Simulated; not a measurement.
# AlN (P6_3mc): Si_N, q = +1

Aim: the structure, spin and electronic states of Si_N in AlN (P6_3mc) with charge +1. The model is a cell of 72 host atoms with 1 N taken out and 1 Si put in.

Main program and level: unnamed code; plane-wave PAW DFT, r2SCAN; relaxation and single points of a defect supercell at fixed charge in a uniform background.

## Step 1: The structure

The cell holds 72 atoms: 36 Al, 35 N and 1 Si. Its edges and angles: a = 9.320 Å, b = 9.320 Å, c = 9.956 Å, α = 90.0°, β = 90.0°, γ = 120.0°. It derives from AlN (space group P6_3mc). Nearest the centre at fractional (0.556, 0.444, 0.440): Si35 at 0.00 Å, Al26 at 1.89 Å, Al58 at 1.89 Å, Al34 at 1.89 Å, Al33 at 1.90 Å, N28 at 3.07 Å, N32 at 3.07 Å, N60 at 3.07 Å. The cell carries charge +1.

As a file:

```xyz
72
Lattice="9.3196 0.0000 0.0000 -4.6598 8.0710 0.0000 0.0000 0.0000 9.9565" Properties=species:S:1:pos:R:3 pbc="T T T"
Al    1.5533    0.8968    2.4852
Al    0.0000    1.7936    4.9743
N     1.5533    0.8968    4.3848
N     0.0000    1.7936    1.8957
Al    1.5533    0.8968    7.4634
Al    0.0000    1.7936    9.9525
N     1.5533    0.8968    9.3631
N     0.0000    1.7936    6.8739
Al    0.0000    3.5871    2.4852
Al   -1.5533    4.4839    4.9743
N     0.0000    3.5871    4.3848
N    -1.5533    4.4839    1.8957
Al    0.0000    3.5871    7.4634
Al   -1.5533    4.4839    9.9525
N     0.0000    3.5871    9.3631
N    -1.5533    4.4839    6.8739
Al   -1.5533    6.2774    2.4852
Al   -3.1065    7.1742    4.9743
N    -1.5533    6.2774    4.3848
N    -3.1065    7.1742    1.8957
Al   -1.5533    6.2774    7.4634
Al   -3.1065    7.1742    9.9525
N    -1.5533    6.2774    9.3631
N    -3.1065    7.1742    6.8739
Al    4.6598    0.8968    2.4852
Al    3.1065    1.7936    4.9743
N     4.6598    0.8968    4.3848
N     3.1065    1.7936    1.8957
Al    4.6598    0.8968    7.4634
Al    3.1065    1.7936    9.9525
N     4.6598    0.8968    9.3631
N     3.1065    1.7936    6.8739
Al    3.1065    3.5871    2.4852
Al    1.5533    4.4839    4.9743
Si    3.1065    3.5871    4.3848
N     1.5533    4.4839    1.8957
Al    3.1065    3.5871    7.4634
Al    1.5533    4.4839    9.9525
N     3.1065    3.5871    9.3631
N     1.5533    4.4839    6.8739
Al    1.5533    6.2774    2.4852
Al    0.0000    7.1742    4.9743
N     1.5533    6.2774    4.3848
N     0.0000    7.1742    1.8957
Al    1.5533    6.2774    7.4634
Al    0.0000    7.1742    9.9525
N     1.5533    6.2774    9.3631
N     0.0000    7.1742    6.8739
Al    7.7663    0.8968    2.4852
Al    6.2130    1.7936    4.9743
N     7.7663    0.8968    4.3848
N     6.2130    1.7936    1.8957
Al    7.7663    0.8968    7.4634
Al    6.2130    1.7936    9.9525
N     7.7663    0.8968    9.3631
N     6.2130    1.7936    6.8739
Al    6.2130    3.5871    2.4852
Al    4.6598    4.4839    4.9743
N     6.2130    3.5871    4.3848
N     4.6598    4.4839    1.8957
Al    6.2130    3.5871    7.4634
Al    4.6598    4.4839    9.9525
N     6.2130    3.5871    9.3631
N     4.6598    4.4839    6.8739
Al    4.6598    6.2774    2.4852
Al    3.1065    7.1742    4.9743
N     4.6598    6.2774    4.3848
N     3.1065    7.1742    1.8957
Al    4.6598    6.2774    7.4634
Al    3.1065    7.1742    9.9525
N     4.6598    6.2774    9.3631
N     3.1065    7.1742    6.8739
```

Known beforehand: the electronic dielectric constant, (4.49, 4.49, 4.72), and the static one, (8.15, 8.15, 9.65), computed on the host (DFPT, PBEsol, on the r2SCAN cell), and a cell off the functional's own equilibrium shifts the ionic part.

The cell's shortest repeat is 9.3 Å.

## Step 2: Geometry, r2SCAN

Random displacements of about 0.05 Å break the site symmetry at the start, so that the relaxation can reach a distorted minimum if there is one. Forces are taken at one point at (¼, ¼, ¼). The cell holds 1 electron fewer than the neutral one, with a uniform background that keeps it neutral on the whole.

A first try with fixed occupations did not converge (60 cycles in all, 55 s). This run has a Fermi–Dirac width of 0.01 eV.

qp1.relax_smeared/input.yaml

```yaml
crystal:
  lattice:
    - [9.31956554, 9.0e-08, 0.0]
    - [-4.65978284, 8.07098046, 0.0]
    - [0.0, 0.0, 9.95647772]
  atoms:
    - { symbol: Al, position: [0.22222222, 0.11111111, 0.24960167] }
    - { symbol: Al, position: [0.11111111, 0.22222222, 0.49960167] }
    - { symbol: "N", position: [0.22222222, 0.11111111, 0.44039833] }
    - { symbol: "N", position: [0.11111111, 0.22222222, 0.19039833] }
    - { symbol: Al, position: [0.22222222, 0.11111111, 0.74960167] }
    - { symbol: Al, position: [0.11111111, 0.22222222, 0.99960167] }
    - { symbol: "N", position: [0.22222222, 0.11111111, 0.94039833] }
    - { symbol: "N", position: [0.11111111, 0.22222222, 0.69039833] }
    - { symbol: Al, position: [0.22222222, 0.44444444, 0.24960167] }
    - { symbol: Al, position: [0.11111111, 0.55555556, 0.49960167] }
    - { symbol: "N", position: [0.22222222, 0.44444444, 0.44039833] }
    - { symbol: "N", position: [0.11111111, 0.55555556, 0.19039833] }
    - { symbol: Al, position: [0.22222222, 0.44444444, 0.74960167] }
    - { symbol: Al, position: [0.11111111, 0.55555556, 0.99960167] }
    - { symbol: "N", position: [0.22222222, 0.44444444, 0.94039833] }
    - { symbol: "N", position: [0.11111111, 0.55555556, 0.69039833] }
    - { symbol: Al, position: [0.22222222, 0.77777778, 0.24960167] }
    - { symbol: Al, position: [0.11111111, 0.88888889, 0.49960167] }
    - { symbol: "N", position: [0.22222222, 0.77777778, 0.44039833] }
    - { symbol: "N", position: [0.11111111, 0.88888889, 0.19039833] }
    - { symbol: Al, position: [0.22222222, 0.77777778, 0.74960167] }
    - { symbol: Al, position: [0.11111111, 0.88888889, 0.99960167] }
    - { symbol: "N", position: [0.22222222, 0.77777778, 0.94039833] }
    - { symbol: "N", position: [0.11111111, 0.88888889, 0.69039833] }
    - { symbol: Al, position: [0.55555556, 0.11111111, 0.24960167] }
    - { symbol: Al, position: [0.44444444, 0.22222222, 0.49960167] }
    - { symbol: "N", position: [0.55555556, 0.11111111, 0.44039833] }
    - { symbol: "N", position: [0.44444444, 0.22222222, 0.19039833] }
    - { symbol: Al, position: [0.55555556, 0.11111111, 0.74960167] }
    - { symbol: Al, position: [0.44444444, 0.22222222, 0.99960167] }
    - { symbol: "N", position: [0.55555556, 0.11111111, 0.94039833] }
    - { symbol: "N", position: [0.44444444, 0.22222222, 0.69039833] }
    - { symbol: Al, position: [0.55555556, 0.44444444, 0.24960167] }
    - { symbol: Al, position: [0.44444444, 0.55555556, 0.49960167] }
    - { symbol: Si, position: [0.55555556, 0.44444444, 0.44039833] }
    - { symbol: "N", position: [0.44444444, 0.55555556, 0.19039833] }
    - { symbol: Al, position: [0.55555556, 0.44444444, 0.74960167] }
    - { symbol: Al, position: [0.44444444, 0.55555556, 0.99960167] }
    - { symbol: "N", position: [0.55555556, 0.44444444, 0.94039833] }
    - { symbol: "N", position: [0.44444444, 0.55555556, 0.69039833] }
    - { symbol: Al, position: [0.55555556, 0.77777778, 0.24960167] }
    - { symbol: Al, position: [0.44444444, 0.88888889, 0.49960167] }
    - { symbol: "N", position: [0.55555556, 0.77777778, 0.44039833] }
    - { symbol: "N", position: [0.44444444, 0.88888889, 0.19039833] }
    - { symbol: Al, position: [0.55555556, 0.77777778, 0.74960167] }
    - { symbol: Al, position: [0.44444444, 0.88888889, 0.99960167] }
    - { symbol: "N", position: [0.55555556, 0.77777778, 0.94039833] }
    - { symbol: "N", position: [0.44444444, 0.88888889, 0.69039833] }
    - { symbol: Al, position: [0.88888889, 0.11111111, 0.24960167] }
    - { symbol: Al, position: [0.77777778, 0.22222222, 0.49960167] }
    - { symbol: "N", position: [0.88888889, 0.11111111, 0.44039833] }
    - { symbol: "N", position: [0.77777778, 0.22222222, 0.19039833] }
    - { symbol: Al, position: [0.88888889, 0.11111111, 0.74960167] }
    - { symbol: Al, position: [0.77777778, 0.22222222, 0.99960167] }
    - { symbol: "N", position: [0.88888889, 0.11111111, 0.94039833] }
    - { symbol: "N", position: [0.77777778, 0.22222222, 0.69039833] }
    - { symbol: Al, position: [0.88888889, 0.44444444, 0.24960167] }
    - { symbol: Al, position: [0.77777778, 0.55555556, 0.49960167] }
    - { symbol: "N", position: [0.88888889, 0.44444444, 0.44039833] }
    - { symbol: "N", position: [0.77777778, 0.55555556, 0.19039833] }
    - { symbol: Al, position: [0.88888889, 0.44444444, 0.74960167] }
    - { symbol: Al, position: [0.77777778, 0.55555556, 0.99960167] }
    - { symbol: "N", position: [0.88888889, 0.44444444, 0.94039833] }
    - { symbol: "N", position: [0.77777778, 0.55555556, 0.69039833] }
    - { symbol: Al, position: [0.88888889, 0.77777778, 0.24960167] }
    - { symbol: Al, position: [0.77777778, 0.88888889, 0.49960167] }
    - { symbol: "N", position: [0.88888889, 0.77777778, 0.44039833] }
    - { symbol: "N", position: [0.77777778, 0.88888889, 0.19039833] }
    - { symbol: Al, position: [0.88888889, 0.77777778, 0.74960167] }
    - { symbol: Al, position: [0.77777778, 0.88888889, 0.99960167] }
    - { symbol: "N", position: [0.88888889, 0.77777778, 0.94039833] }
    - { symbol: "N", position: [0.77777778, 0.88888889, 0.69039833] }
  host:
    repeats: [3, 3, 2]
    atoms:
      - { symbol: Al, position: [0.66666667, 0.33333333, 0.49920333] }
      - { symbol: Al, position: [0.33333333, 0.66666667, 0.99920333] }
      - { symbol: "N", position: [0.66666667, 0.33333333, 0.88079667] }
      - { symbol: "N", position: [0.33333333, 0.66666667, 0.38079667] }
total_charge: 1
basis:
  ecutwfc: 500
  xc_grid: 2
hamiltonian:
  xc: r2scan
  pseudopotentials: { kind: paw, paw: { folder: soft_1 } }
kpoints:
  mp_grid: { grid: [1, 1, 1], shift: [0.25, 0.25, 0.25] }
scf:
  occupations: { method: fermi_dirac, width: 0.01 }
  max_iter: 60
output:
  forces: true
  charged_corrections:
    epsilon: [4.49, 4.49, 4.72]
    static_epsilon: [8.15, 8.15, 9.65]
    defect_position: [0.555556, 0.444444, 0.440398]
relax:
  f_tol: 0.02
  max_steps: 80
  random_displacement: { amplitude: 0.05, seed: 4857 }
checkpoint:
  write: "../qp1.relax_smeared.run"
  compress: false
  write_wavefunctions: true
  write_every: 100000
```

The run is started by

```console
$ dft run input.yaml --threads 4 --pin off --max-ram 7536MiB --backend cpu --events-out ev --progress --plain --runs-dir out
```

Numbers of over 12 decimals in the logs are rounded to 6 here.

Log:

```text
[... repeated set-up lines and file paths are left out, and long positions are rounded to six places ...]
Engine: dft, aarch64-unknown-linux-gnu
Pseudopotentials: kind: paw
Pseudopotential: Al, paw, valence charge 3, recommended cutoff 500 eV (meta_gga), soft_1/Al.paw
Pseudopotential: N, paw, valence charge 5, recommended cutoff 500 eV (meta_gga), soft_1/N.paw
Pseudopotential: Si, paw, valence charge 4, recommended cutoff 500 eV (meta_gga), soft_1/Si.paw
Functional definition: r2SCAN
  parameter k0 = 0.174
  parameter k1 = 0.065
  parameter a1 = 4.9479
  exchange = r2scan_x(k0 = k0, k1 = k1, a1 = a1)
  correlation = r2scan_c
Crystal: 72 atoms, lattice volume = 748.907 Å³
Basis set: ecut = 500 eV, 18913 PW (Γ), exchange–correlation on 144×144×150 points (8 copies of the dense FFT grid, shifted against one another)
Bands: 215, of which v1, the nominal top of the filled ones, is band 143 counted from 1 (142 counted from 0)
Symmetry: 1 space group operations
k-points: 1
Non-local potential: Al, projectors of the file, l = 0: 2, l = 1: 2, l = 2: 1
Non-local potential: N, projectors of the file, l = 0: 2, l = 1: 2, l = 2: 1
Non-local potential: Si, projectors of the file, l = 0: 2, l = 1: 2, l = 2: 1
PAW form: soft (Blöchl's): semilocal exchange-correlation on the pseudo side does not see the compensation charge
PAW frozen core: Al, regenerated for the run's functional (the file was generated under x = pbe(κ = 0.804, μ = 0.219515), c = pbe(β = 0.066725))
PAW frozen core: N, regenerated for the run's functional (the file was generated under x = pbe(κ = 0.804, μ = 0.219515), c = pbe(β = 0.066725))
PAW frozen core: Si, regenerated for the run's functional (the file was generated under x = pbe(κ = 0.804, μ = 0.219515), c = pbe(β = 0.066725))
PAW one-centre angular grid: Al, 302 points (default); XC on 160 Gauss nodes
PAW one-centre angular grid: N, 302 points (default); XC on 160 Gauss nodes
PAW one-centre angular grid: Si, 302 points (default); XC on 160 Gauss nodes
Initial density: superposition of atomic densities (chi_scale 0.1, normalization cell, long waves kept (reshape's long-wave potential 0.32 eV rms))
Initial wavefunctions: pseudopotential atomic-orbital guess
Functional: x = r2scan, c = r2scan; τ floored in thin density (d = 2e-4 eV/Å³)
SCF iter   1: F=—  HF=-33707.945590 eV  |F-HF|=—  |Δ(HF+E_count)|=         —  Δρ=1.34e-1  dr2=1.68e2  dr2_τ=1.86e1  ethr=3.10e-3  ⟨swp⟩=7.0  Hψ=927  notcnv=0  defer=37
preconditioner: auto → Resta (q_TF=auto, 2.324 Å⁻¹)  ε∞=3.4  [insulator: Δε(μ)=0.169 eV  Ē_g=14.904 eV  σ=0.010 eV  W_gap=1.00  n_scr=144 (ndim 8)  ℏωp=22.9 eV  f_vac=0.000  D(μ)=0.10/eV (n_scr^D=0)  ε∞_Penn≈3.4]
SCF iter   2: F=—  HF=-33666.511131 eV  |F-HF|=—  |Δ(HF+E_count)|=    4.14e1  Δρ=4.73e-2  dr2=1.44e1  dr2_τ=3.60e0  ethr=3.10e-3  ⟨swp⟩=4.0  Hψ=490  notcnv=0  defer=65
SCF iter   3: F=—  HF=-33669.868232 eV  |F-HF|=—  |Δ(HF+E_count)|=    3.36e0  Δρ=2.46e-2  dr2=3.79e0  dr2_τ=2.24e-1  ethr=3.10e-3  ⟨swp⟩=4.0  Hψ=524  notcnv=0  defer=63
SCF iter   4: F=—  HF=-33670.505140 eV  |F-HF|=—  |Δ(HF+E_count)|=   6.37e-1  Δρ=1.86e-2  dr2=3.72e0  dr2_τ=1.85e-1  ethr=1.32e-3  ⟨swp⟩=3.0  Hψ=370  notcnv=0  defer=63
SCF iter   5: F=—  HF=-33670.142765 eV  |F-HF|=—  |Δ(HF+E_count)|=   3.62e-1  Δρ=8.73e-3  dr2=9.84e-1  dr2_τ=4.87e-2  ethr=1.30e-3  ⟨swp⟩=5.0  Hψ=284  notcnv=0  defer=63
SCF iter   6: F=—  HF=-33670.037326 eV  |F-HF|=—  |Δ(HF+E_count)|=   1.05e-1  Δρ=3.79e-3  dr2=1.38e-1  dr2_τ=7.69e-3  ethr=3.44e-4  ⟨swp⟩=3.0  Hψ=257  notcnv=0  defer=63
SCF iter   7: F=—  HF=-33670.039438 eV  |F-HF|=—  |Δ(HF+E_count)|=   2.11e-3  Δρ=4.62e-3  dr2=2.20e-1  dr2_τ=6.16e-3  ethr=4.83e-5  ⟨swp⟩=2.0  Hψ=162  notcnv=0  defer=63
SCF iter   8: F=—  HF=-33670.032502 eV  |F-HF|=—  |Δ(HF+E_count)|=   6.94e-3  Δρ=1.42e-3  dr2=1.84e-2  dr2_τ=8.78e-4  ethr=4.83e-5  ⟨swp⟩=2.0  Hψ=154  notcnv=0  defer=63
SCF iter   9: F=—  HF=-33670.033092 eV  |F-HF|=—  |Δ(HF+E_count)|=   5.90e-4  Δρ=1.38e-3  dr2=1.82e-2  dr2_τ=5.15e-4  ethr=6.43e-6  ⟨swp⟩=4.0  Hψ=162  notcnv=0  defer=63
SCF iter  10: F=—  HF=-33670.032861 eV  |F-HF|=—  |Δ(HF+E_count)|=   2.32e-4  Δρ=9.36e-4  dr2=8.59e-3  dr2_τ=8.65e-5  ethr=6.37e-6  ⟨swp⟩=2.0  Hψ=153  notcnv=0  defer=63
SCF iter  11: F=—  HF=-33670.032244 eV  |F-HF|=—  |Δ(HF+E_count)|=   6.16e-4  Δρ=2.02e-4  dr2=3.84e-4  dr2_τ=3.65e-5  ethr=3.00e-6  ⟨swp⟩=1.0  Hψ=215  notcnv=0  defer=63
SCF iter  12: F=—  HF=-33670.032263 eV  |F-HF|=—  |Δ(HF+E_count)|=   1.84e-5  Δρ=1.91e-4  dr2=3.63e-4  dr2_τ=6.93e-6  ethr=1.34e-7  ⟨swp⟩=1.0  Hψ=152  notcnv=0  defer=63
SCF iter  13: F=—  HF=-33670.032261 eV  |F-HF|=—  |Δ(HF+E_count)|=   2.18e-6  Δρ=1.11e-4  dr2=1.43e-4  dr2_τ=2.46e-6  ethr=1.27e-7  ⟨swp⟩=1.0  Hψ=152  notcnv=0  defer=63
SCF iter  14: F=—  HF=-33670.032258 eV  |F-HF|=—  |Δ(HF+E_count)|=   2.58e-6  Δρ=5.06e-5  dr2=3.25e-5  dr2_τ=8.52e-7  ethr=5.00e-8  ⟨swp⟩=1.0  Hψ=152  notcnv=0  defer=63
SCF iter  15: F=-33670.032254 eV  HF=-33670.032257 eV  |F-HF|=3.52e-6  |Δ(HF+E_count)|=   8.51e-7  Δρ=1.99e-5  dr2=4.70e-6  dr2_τ=4.29e-8  ethr=3.50e-9  ⟨swp⟩=3.0  Hψ=471  notcnv=0
SCF 1 converged in 15 iterations: F = -33670.032254 eV  dr2 = 4.70e-6
[...]
relax step  10: F+E_penalty+E_count = -33679.85515916 eV  Δ(F+E_penalty+E_count) = -2.195e-2 eV  max|allowed force component| = 2.388e-1 eV/Å  Δτ_max = 0.0378 Å  (5 SCF iters, dr2 threshold 1.00e-4 eV, accepted)
relax step  11: F+E_penalty+E_count = -33679.87783772 eV  Δ(F+E_penalty+E_count) = -2.268e-2 eV  max|allowed force component| = 1.195e-1 eV/Å  Δτ_max = 0.0662 Å  (6 SCF iters, dr2 threshold 2.31e-5 eV, accepted)
relax step  12: F+E_penalty+E_count = -33679.88319507 eV  Δ(F+E_penalty+E_count) = -5.357e-3 eV  max|allowed force component| = 1.088e-1 eV/Å  Δτ_max = 0.0267 Å  (5 SCF iters, dr2 threshold 3.57e-6 eV, accepted)
relax step  13: F+E_penalty+E_count = -33679.88700891 eV  Δ(F+E_penalty+E_count) = -3.814e-3 eV  max|allowed force component| = 5.762e-2 eV/Å  Δτ_max = 0.0269 Å  (5 SCF iters, dr2 threshold 2.96e-6 eV, accepted)
relax step  14: F+E_penalty+E_count = -33679.88792231 eV  Δ(F+E_penalty+E_count) = -9.134e-4 eV  max|allowed force component| = 2.922e-2 eV/Å  Δτ_max = 0.0101 Å  (5 SCF iters, dr2 threshold 9.31e-7 eV, accepted)
[...]
relax step  15: F+E_penalty+E_count = -33679.88812546 eV  Δ(F+E_penalty+E_count) = -2.031e-4 eV  max|allowed force component| = 1.467e-2 eV/Å  Δτ_max = 0.0033 Å  (6 SCF iters, accepted)
NSCF: frozen V_eff on 1 k-points
the band table was solved once a step of the walk had ended and its energy, with any forces and stress, was formed, with the checks that follow a solve (1102 applications of the Hamiltonian). They found nothing against the state; [...]
iter 1 solved again at ethr=6.14e-12 eV; its pass at ethr=3.10e-3 eV (dr2=1.76e-8 eV) is discarded
SCF iter   1: F=—  HF=-33679.888125 eV  |F-HF|=—  |Δ(HF+E_count)|=         —  Δρ=1.54e-6  dr2=1.77e-8  dr2_τ=2.80e-9  ethr=6.14e-12  ⟨swp⟩=1.0  Hψ=600  notcnv=0
SCF iter   2: F=-33679.888125 eV  HF=-33679.888125 eV  |F-HF|=1.98e-9  |Δ(HF+E_count)|=  5.53e-10  Δρ=6.61e-7  dr2=2.75e-9  dr2_τ=3.92e-10  ethr=6.14e-12  ⟨swp⟩=3.0  Hψ=439  notcnv=0
SCF 16 converged in 2 iterations: F = -33679.888125 eV  dr2 = 2.75e-9
NSCF: frozen V_eff on 1 k-points
the band table was solved once a step of the walk had ended and its energy, with any forces and stress, was formed, with the checks that follow a solve (776 applications of the Hamiltonian). They found nothing against the state; [...]
SCF converged after 2 iterations
Free energy (F): -33679.888125 eV
Harris-Foulkes:  -33679.888125 eV  (|F-HF|=1.98e-9)
Internal energy: -33679.888125 eV  (E = F + TS)
E sigma→0 (E₀):  -33679.888125 eV
Fermi energy:    9.135781 eV
--- Per-component energies (eV) ---
  E_band       = 446.324665
  E_kinetic    = 5592.620982
  E_local      = -7481.313775  (includes V_loc(G=0)·N_el)
  E_nonlocal   = 1563.561355
  E_hartree    = 2810.653038
  E_xc         = -3456.467634
  E_vxc        = -4205.509301  (∫ρ·V_xc dr)
  E_paw        = -22169.106629  (= ΣΔE_a)
  E_vpaw       = -867.426675  (= ΣTr[D̂ρ^β])
  E_aug_tail   = 0.000313  (compensation charges beyond the density's cutoff)
  E_vtau       = 223.085781  (kinetic-family band-sum trace: ∫τ·v_τ [+ j·A + Jᵃ·Aᵃ] dr)
  E_ewald      = -10536.560682
  E_core_change = -3.275093  (= ΣΔE_core)
  E_smearing   = -0.000000  (= −TS)
  E_closure    = -0.000000  (closes the sum)
  E_deformation_potential = 17.430775  (in the stress; not in F)
  Σ components = -33679.888125   (vs F -33679.888125, Δ=0.00e0)
--- Forces (eV/Å), atoms counted from 1 ---
  atom   1  Al    -0.00042694     0.00322826    -0.01040382
  atom   2  Al     0.00181320    -0.00797417    -0.00530946
  [... 23 atoms left out ...]
  atom  26  Al     0.00763138    -0.00806135    -0.01265124
  [... 1 atom left out ...]
  atom  28  N      0.00708811     0.00064605    -0.01499866
  [... 3 atoms left out ...]
  atom  32  N      0.00049644     0.00365060    -0.00473938
  atom  33  Al    -0.01057049    -0.01179438     0.00903732
  atom  34  Al     0.00974341     0.01391607    -0.00006554
  atom  35  Si    -0.01073302     0.00036623    -0.00703638
  [... 4 atoms left out ...]
  atom  40  N     -0.00146767    -0.00108912    -0.00319164
  [... 17 atoms left out ...]
  atom  58  Al     0.00140521     0.00877557    -0.00267487
  [... 1 atom left out ...]
  atom  60  N     -0.00154564    -0.00259368     0.00753437
  [... 3 atoms left out ...]
  atom  64  N      0.00016427    -0.00249478    -0.00243774
  [... 8 atoms left out ...]
  max |Σ_I F_I| component: 2.25e-2 eV/Å
--- Charged-cell corrections in eV (Makov–Payne, q = +1.000 e, ε = [8.150, 8.150, 9.650]) ---
  F (periodic)     = -33679.888125  (uncorrected; the corrections below are reported, never added to it)
  E_corr1          = +0.262777  (monopole, q²α_M/2ε̄L, of the cell on which ε is isotropic)
  F Makov-Payne    = -33679.625348  (F + E_corr1; no measured alignment; for a localised charge, not one spread in a band: unchecked)
  no potential alignment in this run, which stands beside a crystal: run the host's input off dft write-host-input, and read the two finished runs by dft place-levels (neither reads a slab, a wire or a sheet, whose cell leaves a vacuum)
--- Band table (eV) ---
  k-point 0: bands = ["-8.7489", "-8.4591", "-8.3611", "-8.2147", [... 207 left out ...] "17.8602", "17.9218", "17.9872", "18.1024"]
--- Relaxed structure (15 steps of the walk, 14 accepted, 0 SCFs on fresh bases) ---
  F+E_penalty+E_count = -33679.88812546 eV   max|allowed force component| = 1.467e-2 eV/Å
  atoms:
    - { symbol: Al, position: [0.222395, 0.108462, 0.248919] }
    - { symbol: Al, position: [0.107388, 0.222683, 0.500843] }
    [... 23 atoms left out ...]
    - { symbol: Al, position: [0.423515, 0.200937, 0.500816] }
    [... 1 atom left out ...]
    - { symbol: N, position: [0.437581, 0.201590, 0.173509] }
    [... 3 atoms left out ...]
    - { symbol: N, position: [0.442501, 0.222363, 0.691998] }
    - { symbol: Al, position: [0.570125, 0.429136, 0.173121] }
    - { symbol: Al, position: [0.423990, 0.574618, 0.522252] }
    - { symbol: Si, position: [0.540648, 0.458625, 0.400616] }
    [... 4 atoms left out ...]
    - { symbol: N, position: [0.440331, 0.558560, 0.706902] }
    [... 17 atoms left out ...]
    - { symbol: Al, position: [0.798255, 0.575435, 0.500779] }
    [... 1 atom left out ...]
    - { symbol: N, position: [0.797610, 0.561496, 0.173317] }
    [... 3 atoms left out ...]
    - { symbol: N, position: [0.776684, 0.556496, 0.692067] }
    [... 8 atoms left out ...]
```

Wall time 3.6 min (4 threads of Arm Neoverse V1, shared host); peak memory 1.6 GiB.

(Continued in part 2 of 2.)

[Logs are printed without paths, hosts, clocks, repeated set-up lines and the standing remarks that a program may print on its own settings, such as how far it seeks lower states.]

[Hosts, paths, dates, database ids (printed as entryN), source tags and the programs' standing remarks are cut or masked in the printed files.]

[A defect's name tells the site on which it was built; relaxed atoms can leave that site.]

[For some hosts the program warned that the k-mesh of the response run may be too coarse for force constants and the static dielectric constant; such warnings are not shown here.]
